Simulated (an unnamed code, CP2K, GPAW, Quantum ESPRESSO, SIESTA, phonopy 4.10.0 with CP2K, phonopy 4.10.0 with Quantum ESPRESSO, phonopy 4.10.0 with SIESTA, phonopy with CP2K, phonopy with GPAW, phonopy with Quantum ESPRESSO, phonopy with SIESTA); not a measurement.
**N (Fm-3m): bases and programs for finite displacements**

Wanted: supercells of N (Fm-3m) of one size, with several sources of forces.

Program: Quantum ESPRESSO 7.5. Level of theory: DFT LDA, plane waves, GBRV ultrasoft pseudopotentials (first level). Results are calculated unless marked as measured.

Most raw output is cut from this account.

### 1. The starting structure

Symmetry: Fm-3m, No. 225, cubic system. Conventional cell: a = 3.108 Å, b = 3.108 Å, c = 3.108 Å, α = 90.00°, β = 90.00°, γ = 90.00°. Nearest to N lie 12 N at 2.20 Å.

Structure file:

```
CELL_PARAMETERS angstrom
-1.55381 0.00000 1.55381
0.00000 1.55381 1.55381
-1.55381 1.55381 0.00000
ATOMIC_POSITIONS crystal
N 0.00000 0.00000 0.00000
```

### 2. A first look

A cheap run with smearing and empty bands tells whether the crystal has a gap, which sets the smearing width and the k meshes later on.

This step: DFT LDA, scalar-relativistic, plane waves, PAW; PAW set soft_1 (unnamed code).

Contents of input.yaml:

```yaml
crystal:
  lattice:
    - [-1.55380861, 0.0, 1.55380861]
    - [0.0, 1.55380861, 1.55380861]
    - [-1.55380861, 1.55380861, 0.0]
  atoms:
    - { symbol: "N", position: [0.0, 0.0, 0.0] }
kpoints:
  mp_grid: { grid: [10, 10, 10] }
hamiltonian:
  xc: lda
  pseudopotentials: { kind: paw, paw: { folder: soft_1 }, xc_functional: pbe }
scf:
  occupations: { method: gaussian, width: 0.1 }
output:
  forces: true
  stress: true
  eigenvalues: true
```

On the command line:

```
dft run input.yaml --threads 4 --pin off --max-ram 9216MiB --backend cpu --events-out ev --progress --plain --runs-dir out
```

Wall time 0.21 s (4 threads of Arm Neoverse V1, shared host); peak memory 0.22 GiB; 0.44 s of CPU time.

Numbers from this step:

* pressure: -12.60 GPa
* volume per atom: 7.503 Å³
* gap on the k-mesh: 0 eV

No gap opens on this mesh, so smearing is kept; the start stands at -13 GPa.

### 3. The level's own cell, Quantum ESPRESSO LDA

A level has its own equilibrium cell, which is sought here; levels that aren't relaxed below take the first one's cell. Plane waves with GBRV ultrasoft potentials: the basis doesn't move with the atoms and converges with the cutoff.

This step: DFT LDA, plane waves, GBRV ultrasoft pseudopotentials (Quantum ESPRESSO 7.5).

Contents of relax.py:

```python
import os
import numpy as np
from ase.io import read, write
from ase.calculators.espresso import Espresso, EspressoProfile
from ase.constraints import FixSymmetry
from ase.optimize import BFGS
from ase.filters import FrechetCellFilter

def calculator(label):
    return Espresso(profile=EspressoProfile(command='mpirun -n 4 pw.x -nk 4', pseudo_dir=os.path.abspath('pseudo')), directory=label,
                    pseudopotentials={'N': 'N.upf'}, kpts=(24, 24, 24),
                    input_data=dict(ecutwfc=61.0, ecutrho=366.0, occupations='smearing', smearing='fd', degauss=0.00735, conv_thr=1e-10,
                                    mixing_beta=0.7, electron_maxstep=200, tprnfor=True, tstress=True))

atoms = read('POSCAR')
atoms.set_constraint(FixSymmetry(atoms, symprec=1e-3))
atoms.calc = calculator('relax')
opt = BFGS(FrechetCellFilter(atoms), trajectory='relax.traj')
if not opt.run(fmax=0.002, steps=80):
    raise RuntimeError('relaxation not converged')
print('cell', atoms.cell.cellpar().round(4), 'volume per atom', round(atoms.get_volume() / len(atoms), 4))
```

Contents of POSCAR:

```
N 
 1.0000000000000000
    -1.5538086099999999    0.0000000000000000    1.5538086099999999
     0.0000000000000000    1.5538086099999999    1.5538086099999999
    -1.5538086099999999    1.5538086099999999    0.0000000000000000
 N  
   1
Direct
 -0.0000000000000000  0.0000000000000000 -0.0000000000000000
```

On the command line:

```
python relax.py
```

The steps of the relaxation:

| step | energy less that of the first step (eV) | volume (Å³) |
| --- | --- | --- |
| 1 | 0.0000 | 7.50 |
| 2 | -0.0103 | 7.33 |
| 3 | -0.0161 | 7.05 |
| 4 | -0.0161 | 7.07 |

| conventional cell, symmetrised | before | after | change |
| --- | --- | --- | --- |
| a (Å) | 3.108 | 3.047 | -2.0 % |
| b (Å) | 3.108 | 3.047 | -2.0 % |
| c (Å) | 3.108 | 3.047 | -2.0 % |
| volume (Å³/atom) | 7.50 | 7.07 | -5.8 % |

Final coordinates:

```xyz
1
Lattice="-1.5234 0.0000 1.5234 0.0000 1.5234 1.5234 -1.5234 1.5234 0.0000" Properties=species:S:1:pos:R:3 pbc="T T T"
N     0.0000    0.0000    0.0000
```

Worked out from the results:

```yaml
volume_per_atom: 7.071 Å³
```

The cutoff is raised for this step, since the stress converges more slowly than the forces and a low one would shrink the cell.

### 4. Displaced cells, Quantum ESPRESSO LDA (own cell)

Moving one atom of a 3×3×3 supercell by 0.02 Å and reading all forces gives a row of force constants; symmetry keeps the number of cells small.

Contents of forces.py:

```python
import os
import numpy as np
from ase.io import read, write
from ase.calculators.espresso import Espresso, EspressoProfile
from glob import glob

def calculator(label):
    return Espresso(profile=EspressoProfile(command='mpirun -n 4 pw.x -nk 4', pseudo_dir=os.path.abspath('pseudo')), directory=label,
                    pseudopotentials={'N': 'N.upf'}, kpts=(7, 7, 7),
                    input_data=dict(ecutwfc=45.0, ecutrho=270.0, occupations='smearing', smearing='fd', degauss=0.00735, conv_thr=1e-10,
                                    mixing_beta=0.7, electron_maxstep=200, tprnfor=True, tstress=False))

forces = []
for name in sorted(glob('POSCAR-*')):
    atoms = read(name, format='vasp')
    atoms.calc = calculator(name.replace('POSCAR', 'disp'))
    forces.append(atoms.get_forces())
    print(name, 'energy', round(atoms.get_potential_energy(), 6), 'eV  largest force', round(float(abs(forces[-1]).max()), 5), 'eV/A', flush=True)
np.save('forces.npy', np.array(forces))
```

Contents of POSCAR:

```
N 
 1.0000000000000000
    -1.5234113000000005    0.0000000000000000    1.5234113000000007
     0.0000000000000000    1.5234113000000002    1.5234113000000005
    -1.5234113000000005    1.5234113000000005    0.0000000000000000
 N  
   1
Direct
  0.0000000000000000  0.0000000000000000 -0.0000000000000000
```

Contents of displace.py:

```python
import phonopy
from phonopy.interface.calculator import read_crystal_structure, write_supercells_with_displacements

cell, info = read_crystal_structure('POSCAR', interface_mode='vasp')
ph = phonopy.Phonopy(cell, supercell_matrix=[3, 3, 3], primitive_matrix='P')
ph.generate_displacements(distance=0.02)
write_supercells_with_displacements('vasp', ph.supercell, ph.supercells_with_displacements)
ph.save('phonopy_disp.yaml')
print(len(ph.supercells_with_displacements), 'displaced supercells of', len(ph.supercell), 'atoms')
```

On the command line:

```
python displace.py
python forces.py
```

Hardware: 4 MPI ranks.

The largest force component is 0.20 eV/Å. The forces are taken at 45 Ry, well under the cutoff of the relaxation, so they carry a larger basis error.

### 5. From forces to phonons, Quantum ESPRESSO LDA (own cell)

Forces over shifts give the constants, symmetry fills in the rest, and the drift of the forces is removed so that the acoustic modes vanish at Γ. Only wavevectors that fit the supercell are exact.

Contents of phonons.py:

```python
import numpy as np
import phonopy

ph = phonopy.load('phonopy_disp.yaml', produce_fc=False, is_nac=False)
f = np.load('forces.npy')
ph.forces = f - f.mean(axis=1, keepdims=True)
ph.produce_force_constants()
ph.symmetrize_force_constants()
ph.run_mesh([3, 3, 3], is_gamma_center=True)
for q, w, x in zip(ph.mesh.qpoints, ph.mesh.weights, ph.mesh.frequencies):
    print('q', np.round(q, 4), 'weight', w, 'THz', np.round(x, 3))
ph.run_mesh([15, 15, 15], is_gamma_center=True)
ph.run_thermal_properties(temperatures=[100, 300], cutoff_frequency=0.05)
for t, F, S, C in zip(*ph.thermal_properties.thermal_properties):
    print(f'T {t:.0f} K  F {F:.3f} kJ/mol  S {S:.3f} J/K/mol  Cv {C:.3f} J/K/mol')
```

On the command line:

```
python phonons.py
```

Worked out from the results:

| Quantity | Value |
| --- | --- |
| share of modes beyond 3i cm⁻¹ on the dense interpolated mesh | 0.9895 |
| lowest frequency on the path | -701.1 cm⁻¹ |
| lowest mode on the q mesh (acoustic ones at the zone centre apart) | -684.8 cm⁻¹ |

Frequencies (cm⁻¹) at each irreducible wavevector; negative means imaginary. Frequencies by wavevector:

| q (fractions) | star | mode 1 | mode 2 | mode 3 |
| --- | --- | --- | --- | --- |
| 0 0 0 | 1 | 0 | 0 | 0 |
| 0.3333 0 0 | 8 | -406.4 | -406.4 | -316.5 |
| 0.3333 0.3333 0 | 6 | -492.8 | -492.8 | -393.9 |
| -0.3333 0.3333 0 | 12 | -684.8 | -610.2 | -604.5 |

Phonopy, no LO-TO term. Phonon branches along the path, in cm⁻¹:

| point | branch 1 | branch 2 | branch 3 |
| --- | --- | --- | --- |
| Γ | 0 | 0 | 0 |
| halfway | -339 | -339 | -239 |
| X | -646 | -646 | -547 |
| halfway | -669 | -646 | -572 |
| U | -698 | -632 | -610 |
| jump to K | -698 | -632 | -610 |
| halfway | -367 | -358 | -339 |
| Γ | 0 | 0 | 0 |
| halfway | -290 | -290 | -157 |
| L | -521 | -521 | -467 |
| halfway | -621 | -593 | -567 |
| W | -701 | -657 | -657 |
| halfway | -674 | -661 | -595 |
| X | -646 | -646 | -547 |

The thermal lines of the log leave the imaginary modes out and are not taken as results.

The lowest mode on the 3×3×3 mesh, acoustic ones at Γ apart, is imaginary, 685i cm⁻¹.

### 6. Displaced cells, CP2K LDA DZVP-MOLOPT-SR-GTH

Gaussian orbitals (DZVP-MOLOPT-SR-GTH) carry the states and a plane-wave grid the density; both limit the forces.

This step: DFT LDA, Gaussian and plane waves, DZVP-MOLOPT-SR-GTH basis, GTH pseudopotentials (CP2K 2026.2).

Contents of forces.py:

```python
import os
import numpy as np
from ase.io import read, write
from ase.units import Rydberg
from ase.calculators.cp2k import CP2K
from glob import glob

INP = '''&FORCE_EVAL
 &DFT
  &XC
   &XC_FUNCTIONAL PADE
   &END
  &END
  &MGRID
   REL_CUTOFF 60
  &END
  &QS
   EPS_DEFAULT 1E-12
  &END
  &KPOINTS
   SCHEME MONKHORST-PACK 2 2 2
   GAMMA_CENTERED T
  &END
  &SCF
   EPS_SCF 2E-8
   SCF_GUESS ATOMIC
   ADDED_MOS 54
   &DIAGONALIZATION
   &END
   &MIXING
    METHOD BROYDEN_MIXING
    ALPHA 0.2
    NBUFFER 10
   &END
   &SMEAR
    METHOD FERMI_DIRAC
    ELECTRONIC_TEMPERATURE 1160
   &END
  &END
 &END
&END'''

def calculator(label):
    return CP2K(command='mpirun -n 4 cp2k.psmp -s', label=label, xc=None, basis_set='DZVP-MOLOPT-SR-GTH', basis_set_file='BASIS_MOLOPT',
                potential_file='GTH_POTENTIALS', pseudo_potential='GTH-PADE', cutoff=1200 * Rydberg, max_scf=200,
                stress_tensor=False, print_level='MEDIUM', inp=INP)

forces = []
for name in sorted(glob('POSCAR-*')):
    atoms = read(name, format='vasp')
    atoms.calc = calculator(name.replace('POSCAR', 'disp'))
    forces.append(atoms.get_forces())
    print(name, 'energy', round(atoms.get_potential_energy(), 6), 'eV  largest force', round(float(abs(forces[-1]).max()), 5), 'eV/A', flush=True)
    atoms.calc.close()
np.save('forces.npy', np.array(forces))
```

POSCAR is that of step 4.

displace.py is that of step 4.

On the command line:

```
python displace.py
python forces.py
```

Worked out from the results:

| Property | Result |
| --- | --- |
| net force left over, by displaced cell | 1.20e-4 eV/Å |

The largest force component is 0.23 eV/Å.

### 7. From forces to phonons, CP2K LDA DZVP-MOLOPT-SR-GTH

phonons.py is that of step 5.

On the command line:

```
python phonons.py
```

Worked out from the results:

- share of modes beyond 3i cm⁻¹ on the dense interpolated mesh: 0.9632
- lowest frequency on the path: -890.1 cm⁻¹
- lowest mode on the q mesh (acoustic ones at the zone centre apart): -829.4 cm⁻¹

Frequencies (cm⁻¹) at each irreducible wavevector; negative means imaginary. Frequencies by wavevector:

| q (fractions) | star | mode 1 | mode 2 | mode 3 |
| --- | --- | --- | --- | --- |
| 0 0 0 | 1 | 0 | 0 | 0 |
| 0.3333 0 0 | 8 | -408 | -408 | -393.8 |
| 0.3333 0.3333 0 | 6 | -495.4 | -471.9 | -471.9 |
| -0.3333 0.3333 0 | 12 | -829.4 | -673.9 | -525.3 |

Phonopy, no LO-TO term. The phonon branches at the labelled points (cm⁻¹):

| point | branch 1 | branch 2 | branch 3 |
| --- | --- | --- | --- |
| Γ | 0 | 0 | 0 |
| halfway | -442 | -211 | -211 |
| X | -711 | -711 | -513 |
| halfway | -754 | -711 | -531 |
| U | -822 | -700 | -548 |
| jump to K | -822 | -700 | -548 |
| halfway | -482 | -426 | -52 |
| Γ | 0 | 0 | 0 |
| halfway | -280 | -280 | -209 |
| L | -571 | -536 | -536 |
| halfway | -760 | -586 | -569 |
| W | -890 | -632 | -632 |
| halfway | -805 | -691 | -553 |
| X | -711 | -711 | -513 |

The thermal lines of the log leave the imaginary modes out and are not taken as results.

The highest mode goes from 103 cm⁻¹ in the first level to 209 cm⁻¹ in the same cell.

### 8. Side by side: Quantum ESPRESSO LDA GBRV ultrasoft 45 (own cell) and CP2K LDA DZVP-MOLOPT-SR-GTH 1200

Modes are matched by rank at each shared wavevector, so modes of unlike symmetry can be paired where their order differs.

Worked out from the results:

- root-mean-square difference: 69.72 cm⁻¹
- largest difference: 144.6 cm⁻¹
- root-mean-square difference on the path: 97.1 cm⁻¹
- largest difference on the path: 404.4 cm⁻¹

Mode numbers are those of the first run; the acoustic modes at Γ are left out. Frequencies side by side, by row:

| q (reciprocal lattice) | mode | Quantum ESPRESSO LDA GBRV ultrasoft 45 (own cell) (cm⁻¹) | CP2K LDA DZVP-MOLOPT-SR-GTH 1200 (cm⁻¹) |
| --- | --- | --- | --- |
| 0.3333 0 0 | 1 | -406.4 | -408 |
| 0.3333 0 0 | 2 | -406.4 | -408 |
| 0.3333 0 0 | 3 | -316.5 | -393.8 |
| 0.3333 0.3333 0 | 1 | -492.8 | -495.4 |
| 0.3333 0.3333 0 | 2 | -492.8 | -471.9 |
| 0.3333 0.3333 0 | 3 | -393.9 | -471.9 |
| -0.3333 0.3333 0 | 1 | -684.8 | -829.4 |
| -0.3333 0.3333 0 | 2 | -610.2 | -673.9 |
| -0.3333 0.3333 0 | 3 | -604.5 | -525.3 |

Lines: Quantum ESPRESSO LDA GBRV ultrasoft 45 (own cell). Phonon branches along the path, in cm⁻¹:

(Unchanged from step 5.)

The same for CP2K LDA DZVP-MOLOPT-SR-GTH 1200:

| point | branch 1 | branch 2 | branch 3 |
| --- | --- | --- | --- |
| Γ | 0 | 0 | 0 |
| X | -711 | -711 | -513 |
| U | -822 | -700 | -548 |
| K | -822 | -700 | -548 |
| Γ | 0 | 0 | 0 |
| L | -571 | -536 | -536 |
| W | -890 | -632 | -632 |
| X | -711 | -711 | -513 |

Differences on the mesh leave out the acoustic modes at Γ and count each listed wavevector once.

The largest difference on the solved modes is 144.6 cm⁻¹, 141 % of the first level's highest frequency, between 685i and 829i cm⁻¹ as paired by rank; along the path, away from Γ and branch by branch, the interpolated bands part by up to 404 cm⁻¹.

### 9. Displaced cells, SIESTA LDA TZP

Strictly confined atomic orbitals (TZP) keep the basis small; forces then carry an error of the basis and a ripple from the real-space grid.

This step: DFT LDA, numerical atomic orbitals (TZP), PseudoDojo norm-conserving pseudopotentials converted to PSML (SIESTA 5.4.2).

Contents of forces.py:

```python
import os
import numpy as np
from ase.io import read, write
from ase.units import Rydberg
from ase.calculators.siesta import Siesta
from ase.calculators.siesta.parameters import Species
from glob import glob

def calculator(label):
    return Siesta(label='siesta', directory=label, command='mpirun -n 4 siesta < PREFIX.fdf > PREFIX.out', xc='PW92', basis_set='TZP',
                  energy_shift=0.002 * Rydberg, mesh_cutoff=800 * Rydberg, spin='non-polarized', pseudo_path=os.path.abspath('pseudo'), symlink_pseudos=True,
                  species=[Species(symbol=e, basis_set='TZP', pseudopotential=e + '.psml') for e in ['N']],
                  fdf_arguments={'kgrid.MonkhorstPack': ['7 0 0 0.0', '0 7 0 0.0', '0 0 7 0.0'], 'SCF.DM.Tolerance': 1e-6, 'MaxSCFIterations': 200, 'SCF.MustConverge': True,
                                 'ElectronicTemperature': '0.1 eV', 'SCF.Mixer.Weight': 0.2, 'SCF.Mixer.History': 8, 'Diag.ParallelOverK': True,
                                 'Grid.CellSampling': ['0.5 0.5 0.0', '0.5 0.0 0.5', '0.0 0.5 0.5']})

forces = []
for name in sorted(glob('POSCAR-*')):
    atoms = read(name, format='vasp')
    atoms.calc = calculator(name.replace('POSCAR', 'disp'))
    forces.append(atoms.get_forces())
    print(name, 'energy', round(atoms.get_potential_energy(), 6), 'eV  largest force', round(float(abs(forces[-1]).max()), 5), 'eV/A', flush=True)
np.save('forces.npy', np.array(forces))
```

POSCAR is that of step 6.

displace.py is that of step 6.

On the command line:

```
python displace.py
python forces.py
```

Numbers from this step:

```yaml
net_force_left_over_by_displaced_cell: 4.00e-5 eV/Å
```

The largest force component is 0.19 eV/Å.

### 10. Force constants by phonopy, SIESTA LDA TZP

phonons.py is that of step 7.

On the command line:

```
python phonons.py
```

Numbers from this step:

```yaml
share_of_modes_beyond_3i_cm_minus1_on_the_dense_interpolated_mesh: 0.986
lowest_frequency_on_the_path: -692.8 cm⁻¹
lowest_mode_on_the_q_mesh_acoustic_ones_at_the_zone_centre_apart: -671.4 cm⁻¹
```

Frequencies (cm⁻¹) at each irreducible wavevector; negative means imaginary. Frequencies by wavevector:

| q (fractions) | star | mode 1 | mode 2 | mode 3 |
| --- | --- | --- | --- | --- |
| 0 0 0 | 1 | 0 | 0 | 0 |
| 0.3333 0 0 | 8 | -403.6 | -403.6 | -287.8 |
| 0.3333 0.3333 0 | 6 | -485 | -485 | -373.8 |
| -0.3333 0.3333 0 | 12 | -671.4 | -599.4 | -597.6 |

Phonopy, no LO-TO term. Phonon branches along the path, in cm⁻¹:

| point | branch 1 | branch 2 | branch 3 |
| --- | --- | --- | --- |
| Γ | 0 | 0 | 0 |
| halfway | -332 | -332 | -216 |
| X | -638 | -638 | -528 |
| halfway | -660 | -638 | -555 |
| U | -686 | -626 | -595 |
| jump to K | -686 | -626 | -595 |
| halfway | -359 | -356 | -319 |
| Γ | 0 | 0 | 0 |
| halfway | -288 | -288 | -115 |
| L | -518 | -518 | -441 |
| halfway | -607 | -585 | -558 |
| W | -693 | -645 | -645 |
| halfway | -666 | -652 | -578 |
| X | -638 | -638 | -528 |

The thermal lines of the log leave the imaginary modes out and are not taken as results.

The highest mode goes from 103 cm⁻¹ in the first level to 121 cm⁻¹ in the same cell.

### 11. The two compared: Quantum ESPRESSO LDA GBRV ultrasoft 45 (own cell) and SIESTA LDA TZP

Modes are paired by rank here, not by symmetry.

Worked out from the results:

```yaml
root_mean_square_difference: 13.78 cm⁻¹
largest_difference: 28.68 cm⁻¹
root_mean_square_difference_on_the_path: 15.7 cm⁻¹
largest_difference_on_the_path: 124.3 cm⁻¹
```

Mode numbers are those of the first run; the acoustic modes at Γ are left out. Frequencies side by side, by row:

| q (reciprocal lattice) | mode | Quantum ESPRESSO LDA GBRV ultrasoft 45 (own cell) (cm⁻¹) | SIESTA LDA TZP (cm⁻¹) |
| --- | --- | --- | --- |
| 0.3333 0 0 | 1 | -406.4 | -403.6 |
| 0.3333 0 0 | 2 | -406.4 | -403.6 |
| 0.3333 0 0 | 3 | -316.5 | -287.8 |
| 0.3333 0.3333 0 | 1 | -492.8 | -485 |
| 0.3333 0.3333 0 | 2 | -492.8 | -485 |
| 0.3333 0.3333 0 | 3 | -393.9 | -373.8 |
| -0.3333 0.3333 0 | 1 | -684.8 | -671.4 |
| -0.3333 0.3333 0 | 2 | -610.2 | -599.4 |
| -0.3333 0.3333 0 | 3 | -604.5 | -597.6 |

Lines: Quantum ESPRESSO LDA GBRV ultrasoft 45 (own cell). The phonon branches at the labelled points (cm⁻¹):

(Unchanged from step 5.)

The same for SIESTA LDA TZP:

| point | branch 1 | branch 2 | branch 3 |
| --- | --- | --- | --- |
| Γ | 0 | 0 | 0 |
| X | -638 | -638 | -528 |
| U | -686 | -626 | -595 |
| K | -686 | -626 | -595 |
| Γ | 0 | 0 | 0 |
| L | -518 | -518 | -441 |
| W | -693 | -645 | -645 |
| X | -638 | -638 | -528 |

Differences on the mesh leave out the acoustic modes at Γ and count each listed wavevector once.

The largest difference on the solved modes is 28.7 cm⁻¹, 28 % of the first level's highest frequency, between 316i and 288i cm⁻¹ as paired by rank; along the path, away from Γ and branch by branch, the interpolated bands part by up to 124 cm⁻¹.

### 12. Forces on displaced supercells, GPAW LDA sz(dzp)

Atomic orbitals (sz(dzp)) on a grid make a smaller and less complete basis than plane waves.

This step: DFT LDA, scalar-relativistic, numerical atomic orbitals (sz(dzp)), GPAW PAW setups (GPAW 26.7.0).

Contents of forces.py:

```python
import os
import numpy as np
from ase.io import read, write
from gpaw import GPAW, FermiDirac
from glob import glob
from ase.parallel import parprint, world

def calculator(label):
    return GPAW(mode='lcao', basis='sz(dzp)', h=0.14, xc='LDA', kpts={'size': (7, 7, 7), 'gamma': True},
                occupations=FermiDirac(0.1), convergence={'density': 1e-7}, maxiter=200, txt=label + '.txt')

forces = []
for name in sorted(glob('POSCAR-*')):
    atoms = read(name, format='vasp')
    atoms.calc = calculator(name.replace('POSCAR', 'disp'))
    forces.append(atoms.get_forces())
    parprint(name, 'energy', round(atoms.get_potential_energy(), 6), 'eV  largest force', round(float(abs(forces[-1]).max()), 5), 'eV/A', flush=True)
if world.rank == 0:
    np.save('forces.npy', np.array(forces))
```

POSCAR is that of step 9.

displace.py is that of step 9.

On the command line:

```
python displace.py
mpirun -n 4 gpaw python forces.py
```

Numbers from this step:

```yaml
net_force_left_over_by_displaced_cell: 0.01184 eV/Å
```

The largest force component is 0.13 eV/Å.

[end of part 1 of 2]

[Host names and launcher messages were left out of these logs when they were recorded.]

[Logs are printed without paths, hosts, clocks, repeated set-up lines and the standing remarks that a program may print on its own settings, such as how far it seeks lower states.]

[Hosts, paths, dates, database ids (printed as entryN), source tags and the programs' standing remarks are cut or masked in the printed files.]
